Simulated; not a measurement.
## YbP (Fm-3m): electron–phonon coupling and resistivity

Question: is the lattice of YbP (Fm-3m) stable, and if so, what are its coupling constant and resistivity?

Calculated with an electronic-structure code; DFT PBEsol, scalar-relativistic, plane waves, PAW.

The experiments to compare with:

“Thermal Properties of Heavy Fermion Compound YbP” (2001, arxiv:cond-mat/0107085) reports for YbP, by adiabatic heat pulse calorimetry (stoichiometric single crystal, nuclear part subtracted): Sommerfeld coefficient γ (electronic specific heat coefficient in the antiferromagnetic state) 120 mJ/(mol K²).

## 1. The starting structure

Symmetry: Fm-3m, No. 225, cubic system. The conventional cell has a = 5.551 Å, b = 5.551 Å, c = 5.551 Å, α = 90.00°, β = 90.00°, γ = 90.00°. Nearest to Yb lie 6 P at 2.78 Å. Nearest to P lie 6 Yb at 2.78 Å. Farther neighbours are not listed.

## 2. Relaxation

Lattice constant and positions set the bands and the force constants, so the cell is relaxed first.

File input.yaml:

```yaml
crystal:
  lattice:
    - [0.0, 2.77575, 2.77575]
    - [2.77575, 0.0, 2.77575]
    - [2.77575, 2.77575, 0.0]
  atoms:
    - { symbol: Yb, position: [0.5, 0.5, 0.5] }
    - { symbol: P, position: [0.0, 0.0, 0.0] }
kpoints:
  mp_grid: { grid: [10, 10, 10] }
hamiltonian:
  xc: pbesol
scf:
  occupations: { method: gaussian, width: 0.1 }
output:
  forces: true
  stress: true
  eigenvalues: true
relax:
  adjacent_minimum: "off"
  f_tol: 0.005
  max_steps: 80
  cell: { stress_tol: 0.05 }
```

Launch:

```sh
$ dft run input.yaml --threads 4 --pin off --max-ram 10240MiB --backend cpu --events-out ev --progress --plain --runs-dir out
```

Numbers of over 12 decimals in the logs are rounded to 6 here.

The log of the run:

```text
Engine: dft, aarch64-unknown-linux-gnu
Pseudopotentials: kind: paw
Pseudopotential: Yb, paw, valence charge 24, recommended cutoff 420 eV (normal), Yb.paw
Pseudopotential: P, paw, valence charge 5, recommended cutoff 420 eV (normal), P.paw
Functional definition: PBEsol
  exchange = pbesol_x
  correlation = pbesol_c
Crystal: 2 atoms, lattice volume = 42.773 Å³
Basis set: ecut = 420 eV, 869 PW (Γ), exchange–correlation on 54×54×54 points (8 copies of the dense FFT grid, shifted against one another)
Bands: 19, of which v1, the nominal top of the filled ones, is band 15 counted from 1 (14 counted from 0)
Symmetry: 48 space group operations
Space group: Fm-3m (ITA 225), of the structure as read, at distance tolerance 3.5e-5 Å
k-points: 47 of 1000
Non-local potential: Yb, projectors of the file, l = 0: 3, l = 1: 2, l = 2: 2, l = 3: 3
Non-local potential: P, projectors of the file, l = 0: 2, l = 1: 2, l = 2: 2
PAW form: soft (Blöchl's): semilocal exchange-correlation on the pseudo side does not see the compensation charge
PAW frozen core: Yb, regenerated for the run's functional, and the local potential with it (the file was generated under x = pbe(κ = 0.804, μ = 0.219515), c = pbe(β = 0.066725))
PAW frozen core: P, regenerated for the run's functional, and the local potential with it (the file was generated under x = pbe(κ = 0.804, μ = 0.219515), c = pbe(β = 0.066725))
PAW one-centre angular grid: Yb, 590 points (default); XC on 64 Gauss nodes
PAW one-centre angular grid: P, 110 points (default); XC on 64 Gauss nodes
Initial density: superposition of atomic densities (neutral atoms: chi_scale 0, normalization atom), corrected by the library's trained network
Initial wavefunctions: pseudopotential atomic-orbital guess
Functional: x = pbesol(κ = 0.804, μ = 0.123457), c = pbesol(β = 0.046)
SCF iter   1: F=—  HF=-14419.053411 eV  |F-HF|=—  |Δ(HF+E_count)|=         —  Δρ=9.49e-3  dr2=5.28e-2  ethr=1.77e-3  ⟨swp⟩=5.6  Hψ=4297  notcnv=0
preconditioner: auto → Kerker (q_TF=auto, 2.557 Å⁻¹)  [metal: Δε(μ)=0.035 eV  Ē_g=10.950 eV  σ=0.100 eV  W_gap=0.20  n_scr=14 (ndim 8)  ℏωp=29.5 eV  f_vac=0.000  D(μ)=2.83/eV (n_scr^D=26)]
SCF iter   2: F=—  HF=-14419.046905 eV  |F-HF|=—  |Δ(HF+E_count)|=   6.51e-3  Δρ=5.87e-3  dr2=2.06e-2  ethr=1.82e-4  ⟨swp⟩=2.1  Hψ=1807  notcnv=0
SCF iter   3: F=—  HF=-14419.044012 eV  |F-HF|=—  |Δ(HF+E_count)|=   2.89e-3  Δρ=1.22e-3  dr2=5.87e-4  ethr=7.11e-5  ⟨swp⟩=1.6  Hψ=992  notcnv=0
SCF iter   4: F=—  HF=-14419.044076 eV  |F-HF|=—  |Δ(HF+E_count)|=   6.40e-5  Δρ=3.98e-4  dr2=4.99e-5  ethr=2.02e-6  ⟨swp⟩=2.1  Hψ=1380  notcnv=0
SCF iter   5: F=—  HF=-14419.044064 eV  |F-HF|=—  |Δ(HF+E_count)|=   1.22e-5  Δρ=1.45e-4  dr2=1.50e-5  ethr=1.72e-7  ⟨swp⟩=2.0  Hψ=1541  notcnv=0
SCF iter   6: F=—  HF=-14419.044064 eV  |F-HF|=—  |Δ(HF+E_count)|=   5.13e-7  Δρ=2.10e-5  dr2=1.53e-7  ethr=5.16e-8  ⟨swp⟩=2.3  Hψ=1366  notcnv=0
SCF iter   7: F=—  HF=-14419.044064 eV  |F-HF|=—  |Δ(HF+E_count)|=   2.71e-8  Δρ=7.75e-6  dr2=2.60e-8  ethr=3.45e-10  ⟨swp⟩=8.3  Hψ=5280  notcnv=0
SCF iter   8: F=-14419.044064 eV  HF=-14419.044064 eV  |F-HF|=1.46e-8  |Δ(HF+E_count)|=   4.99e-8  Δρ=2.37e-6  dr2=3.83e-9  ethr=8.97e-11  ⟨swp⟩=5.8  Hψ=3912  notcnv=0
SCF 1 converged in 8 iterations: F = -14419.044064 eV  dr2 = 3.83e-9
  greatest PAW one-centre occupation: 0.997 electrons in one spin orbital (limit 2), on the Yb atom at site 0 (counted from 0), in its partial waves of l = 0
relax step   1: F+E_penalty+E_count = -14419.04406403 eV  Δ(F+E_penalty+E_count) = +0.000e0 eV  max|allowed force component| = 2.900e-28 eV/Å  Δτ_max = 0.0000 Å  P = -1.376 GPa  Ω = 42.773 Å³  (8 SCF iters, dr2 threshold 1.00e-7 eV, accepted)
Crystal: 2 atoms, lattice volume = 41.426 Å³
Initial density: handed on by an earlier stage of this run
Initial wavefunctions: those handed on with the density
iter 1 solved again at ethr=2.96e-4 eV; its pass at ethr=3.10e-3 eV (dr2=8.59e-2 eV) is discarded
SCF iter   1: F=—  HF=-14419.054937 eV  |F-HF|=—  |Δ(HF+E_count)|=         —  Δρ=1.54e-2  dr2=8.62e-2  ethr=2.96e-4  ⟨swp⟩=1.6  Hψ=5569  notcnv=0
preconditioner: auto → Kerker (q_TF=auto, 2.571 Å⁻¹)  [metal: Δε(μ)=0.050 eV  Ē_g=10.934 eV  σ=0.100 eV  W_gap=0.27  n_scr=14 (ndim 8)  ℏωp=30.0 eV  f_vac=0.000  D(μ)=3.68/eV (n_scr^D=58)]
SCF iter   2: F=—  HF=-14419.048179 eV  |F-HF|=—  |Δ(HF+E_count)|=   6.76e-3  Δρ=6.47e-3  dr2=1.64e-2  ethr=2.96e-4  ⟨swp⟩=1.9  Hψ=1049  notcnv=0
SCF iter   3: F=—  HF=-14419.046779 eV  |F-HF|=—  |Δ(HF+E_count)|=   1.40e-3  Δρ=2.88e-3  dr2=3.66e-3  ethr=5.64e-5  ⟨swp⟩=1.6  Hψ=1058  notcnv=0
SCF iter   4: F=—  HF=-14419.046354 eV  |F-HF|=—  |Δ(HF+E_count)|=   4.25e-4  Δρ=2.36e-4  dr2=4.33e-5  ethr=1.26e-5  ⟨swp⟩=1.6  Hψ=1051  notcnv=0
SCF iter   5: F=—  HF=-14419.046388 eV  |F-HF|=—  |Δ(HF+E_count)|=   3.35e-5  Δρ=6.36e-5  dr2=9.14e-7  ethr=1.49e-7  ⟨swp⟩=2.1  Hψ=1568  notcnv=0
SCF iter   6: F=—  HF=-14419.046384 eV  |F-HF|=—  |Δ(HF+E_count)|=   4.27e-6  Δρ=2.92e-5  dr2=3.98e-7  ethr=6.90e-10  ⟨swp⟩=8.8  Hψ=5660  notcnv=0
SCF iter   7: F=-14419.046383 eV  HF=-14419.046384 eV  |F-HF|=7.46e-8  |Δ(HF+E_count)|=   6.14e-9  Δρ=3.02e-6  dr2=3.44e-9  ethr=6.90e-10  ⟨swp⟩=5.2  Hψ=3766  notcnv=0
SCF 2 converged in 7 iterations: F = -14419.046383 eV  dr2 = 3.44e-9
relax step   2: F+E_penalty+E_count = -14419.04638344 eV  Δ(F+E_penalty+E_count) = -2.319e-3 eV  max|allowed force component| = 2.551e-29 eV/Å  Δτ_max = 0.0000 Å  P = +0.928 GPa  Ω = 41.426 Å³  energy of the carried Pulay correction = +1.817e-4 eV  (7 SCF iters, dr2 threshold 2.00e-7 eV, accepted)
Crystal: 2 atoms, lattice volume = 41.958 Å³
iter 1 solved again at ethr=5.81e-5 eV; its pass at ethr=3.10e-3 eV (dr2=1.68e-2 eV) is discarded
SCF iter   1: F=—  HF=-14419.049201 eV  |F-HF|=—  |Δ(HF+E_count)|=         —  Δρ=6.26e-3  dr2=1.47e-2  ethr=5.81e-5  ⟨swp⟩=2.0  Hψ=4948  notcnv=0
preconditioner: auto → Kerker (q_TF=auto, 2.565 Å⁻¹)  [metal: Δε(μ)=0.044 eV  Ē_g=11.004 eV  σ=0.100 eV  W_gap=0.24  n_scr=14 (ndim 8)  ℏωp=29.8 eV  f_vac=0.000  D(μ)=2.91/eV (n_scr^D=26)]
SCF iter   2: F=—  HF=-14419.048099 eV  |F-HF|=—  |Δ(HF+E_count)|=   1.10e-3  Δρ=2.70e-3  dr2=2.92e-3  ethr=5.05e-5  ⟨swp⟩=1.0  Hψ=896  notcnv=0
SCF iter   3: F=—  HF=-14419.047826 eV  |F-HF|=—  |Δ(HF+E_count)|=   2.72e-4  Δρ=8.11e-4  dr2=3.18e-4  ethr=1.01e-5  ⟨swp⟩=1.2  Hψ=901  notcnv=0
SCF iter   4: F=—  HF=-14419.047789 eV  |F-HF|=—  |Δ(HF+E_count)|=   3.76e-5  Δρ=8.81e-5  dr2=5.34e-6  ethr=1.10e-6  ⟨swp⟩=2.0  Hψ=1350  notcnv=0
SCF iter   5: F=—  HF=-14419.047792 eV  |F-HF|=—  |Δ(HF+E_count)|=   2.90e-6  Δρ=1.95e-5  dr2=2.03e-7  ethr=1.84e-8  ⟨swp⟩=2.1  Hψ=1573  notcnv=0
SCF iter   6: F=-14419.047791 eV  HF=-14419.047791 eV  |F-HF|=2.61e-8  |Δ(HF+E_count)|=   8.30e-7  Δρ=7.24e-6  dr2=1.62e-8  ethr=6.90e-10  ⟨swp⟩=7.7  Hψ=5248  notcnv=0
SCF 3 converged in 6 iterations: F = -14419.047791 eV  dr2 = 1.62e-8
relax step   3: F+E_penalty+E_count = -14419.04779094 eV  Δ(F+E_penalty+E_count) = -1.407e-3 eV  max|allowed force component| = 1.048e-29 eV/Å  Δτ_max = 0.0000 Å  P = -0.026 GPa  Ω = 41.958 Å³  energy of the carried Pulay correction = +1.092e-4 eV  (6 SCF iters, dr2 threshold 2.00e-7 eV, accepted)
Initial wavefunctions: pseudopotential atomic-orbital guess (no wavefunctions were taken with the density)
iter 1 solved again at ethr=1.53e-8 eV; its pass at ethr=3.10e-3 eV (dr2=4.44e-6 eV) is discarded
SCF iter   1: F=—  HF=-14419.047685 eV  |F-HF|=—  |Δ(HF+E_count)|=         —  Δρ=1.36e-5  dr2=2.40e-8  ethr=1.53e-8  ⟨swp⟩=5.6  Hψ=8572  notcnv=0
preconditioner: auto → Kerker (q_TF=auto, 2.565 Å⁻¹)  [metal: Δε(μ)=0.044 eV  Ē_g=10.974 eV  σ=0.100 eV  W_gap=0.24  n_scr=14 (ndim 8)  ℏωp=29.8 eV  f_vac=0.000  D(μ)=3.13/eV (n_scr^D=26)]
SCF iter   2: F=—  HF=-14419.047686 eV  |F-HF|=—  |Δ(HF+E_count)|=   7.11e-7  Δρ=9.56e-6  dr2=1.94e-8  ethr=8.28e-11  ⟨swp⟩=2.9  Hψ=1789  notcnv=0
SCF iter   3: F=—  HF=-14419.047686 eV  |F-HF|=—  |Δ(HF+E_count)|=   5.78e-9  Δρ=2.99e-6  dr2=2.73e-9  ethr=6.68e-11  ⟨swp⟩=2.4  Hψ=1411  notcnv=0
SCF iter   4: F=—  HF=-14419.047686 eV  |F-HF|=—  |Δ(HF+E_count)|=   1.66e-9  Δρ=8.19e-7  dr2=2.33e-10  ethr=9.42e-12  ⟨swp⟩=2.1  Hψ=1563  notcnv=0
SCF iter   5: F=—  HF=-14419.047686 eV  |F-HF|=—  |Δ(HF+E_count)|=    0.00e0  Δρ=2.24e-7  dr2=3.79e-11  ethr=1.00e-12  ⟨swp⟩=2.1  Hψ=1583  notcnv=0
SCF iter   6: F=-14419.047686 eV  HF=-14419.047686 eV  |F-HF|=1.46e-11  |Δ(HF+E_count)|=  3.64e-12  Δρ=8.78e-8  dr2=4.22e-12  ethr=1.00e-12  ⟨swp⟩=7.6  Hψ=5223  notcnv=0
SCF 4 converged in 6 iterations: F = -14419.047686 eV  dr2 = 4.22e-12
relax step   4: F+E_penalty+E_count = -14419.04768610 eV  Δ(F+E_penalty+E_count) = +1.048e-4 eV  max|allowed force component| = 3.479e-29 eV/Å  Δτ_max = 0.0000 Å  P = -0.029 GPa  Ω = 41.958 Å³  stress off target by 2.87e-2 GPa  SCF on the basis re-selected at this cell (its energy is not comparable with the rows above)  (6 SCF iters)
basis re-selected at this cell: Δ(F+E_penalty+E_count) = +1.048e-4 eV, ΔP = -0.003 GPa vs the last step (what re-selecting the basis moved, of the pressure what is left beyond the Pulay correction that the steps carried, after the strain that the cell walked since its last selection, with what the two solves' SCF thresholds leave and, on support functions, any second-order correction that the steps lacked; it is no m [...]
SCF converged after 6 iterations
Free energy (F): -14419.047686 eV
Harris-Foulkes:  -14419.047686 eV  (|F-HF|=1.46e-11)
Internal energy: -14419.032046 eV  (E = F + TS)
E sigma→0 (E₀):  -14419.039866 eV
Entropy (-TS):   -0.015640 eV (-7.820 meV/atom)
Fermi energy:    11.567766 eV
--- Per-component energies (eV) ---
  E_band       = 62.233364
  E_kinetic    = 437.073877
  E_local      = -6157.823037  (includes V_loc(G=0)·N_el)
  E_nonlocal   = 564.186060
  E_hartree    = 2680.640103
  E_xc         = -229.101956
  E_vxc        = -271.367756  (∫ρ·V_xc dr)
  E_paw        = -7777.166721  (= ΣΔE_a)
  E_vpaw       = 128.884188  (= ΣTr[D̂ρ^β])
  E_aug_tail   = 0.000005  (compensation charges beyond the density's cutoff)
  E_ewald      = -3938.015667
  E_core_change = 1.175290  (= ΣΔE_core)
  E_smearing   = -0.015640  (= −TS)
  E_closure    = -0.000000  (closes the sum)
  Σ components = -14419.047686   (vs F -14419.047686, Δ=0.00e0)
--- Forces (eV/Å), atoms counted from 1 ---
  atom   1  Yb     0.00000000    -0.00000000    -0.00000000
  atom   2  P      0.00000000    -0.00000000     0.00000000
  max |Σ_I F_I| component: 6.93e-29 eV/Å
--- Stress (GPa, compression-positive) ---
       -0.028711      -0.000000      -0.000000
       -0.000000      -0.028711      -0.000000
       -0.000000      -0.000000      -0.028711
  P = ⅓ Tr σ = -0.0287 GPa (-0.287 kbar)
--- Band table (eV; the first three rows and the last of 47) ---
  k-point 0: bands = [... 11 lower, 11.2455, 13.1054, 13.1054, 13.1054, 14.3141, 14.3141, 14.3141, 15.2831]
  k-point 1: bands = [... 11 lower, 11.2458, 12.2939, 12.5868, 12.5868, 14.5822, 14.5822, 14.6425, 15.9587]
  k-point 2: bands = [... 11 lower, 11.2466, 11.4898, 11.8606, 11.8606, 14.9121, 15.1675, 15.1675, 17.3588]
  k-point 46: bands = [... 11 lower, 11.1836, 11.1963, 11.2792, 11.3690, 14.9723, 16.5113, 16.8532, 18.8318]
--- Relaxed structure (3 steps of the walk, 3 accepted, 1 SCFs on fresh bases) ---
  F+E_penalty+E_count = -14419.04768610 eV   max|allowed force component| = 3.479e-29 eV/Å   (the final SCF, on the basis selected at the relaxed cell)
  cell:  # Å, volume = 41.9581 Å³
    - [0, 2.758006, 2.758006]
    - [2.758006, 0, 2.758006]
    - [2.758006, 2.758006, 0]
  atoms:
    - { symbol: Yb, position: [0.5, 0.5, 0.5] }
    - { symbol: P, position: [0, 0, 0] }
```

The job ended after 3.5 s (4 threads of Arm Neoverse V1, shared host; peak memory 0.37 GiB; 12 s of CPU time).

The steps of the relaxation:

```
step  energy less that of the first step (eV)  largest force component (eV/Å)  pressure (GPa)  volume (Å³)
   1                                   0.0000                          0.0000           -1.38        42.77
   2                                  -0.0023                          0.0000            0.93        41.43
   3                                  -0.0037                          0.0000           -0.03        41.96
  4*                                  -0.0036                          0.0000           -0.03        41.96
```

Relaxation steps marked * repeat the geometry before them on a plane-wave basis chosen anew for their cell, so energy and pressure can jump there.

The run keeps the 48 symmetry operations that it works with, so distortions that break them were not tested.

```
conventional cell, symmetrised  before  after  change
                         a (Å)   5.551  5.516  -0.6 %
                         b (Å)   5.551  5.516  -0.6 %
                         c (Å)   5.551  5.516  -0.6 %
              volume (Å³/atom)   21.39  20.98  -1.9 %
```

The relaxed structure:

```xyz
2
Lattice="0.0000 2.7580 2.7580 2.7580 0.0000 2.7580 2.7580 2.7580 0.0000" Properties=species:S:1:pos:R:3 pbc="T T T"
Yb    2.7580    2.7580    2.7580
P     0.0000    0.0000    0.0000
```

This step gave:

* pressure: -0.02871 GPa
* volume per atom: 20.98 Å³
* metallic on mesh: yes
* gap on the k-mesh: 0 eV

The largest force is now zero by symmetry and the largest stress component 0.029 GPa, small enough for phonons.

(Part 1 of 3 ends here.)

[Logs are printed without paths, hosts, clocks, repeated set-up lines and the standing remarks that a program may print on its own settings, such as how far it seeks lower states.]

[Hosts, paths, dates, database ids (printed as entryN), source tags and the programs' standing remarks are cut or masked in the printed files.]
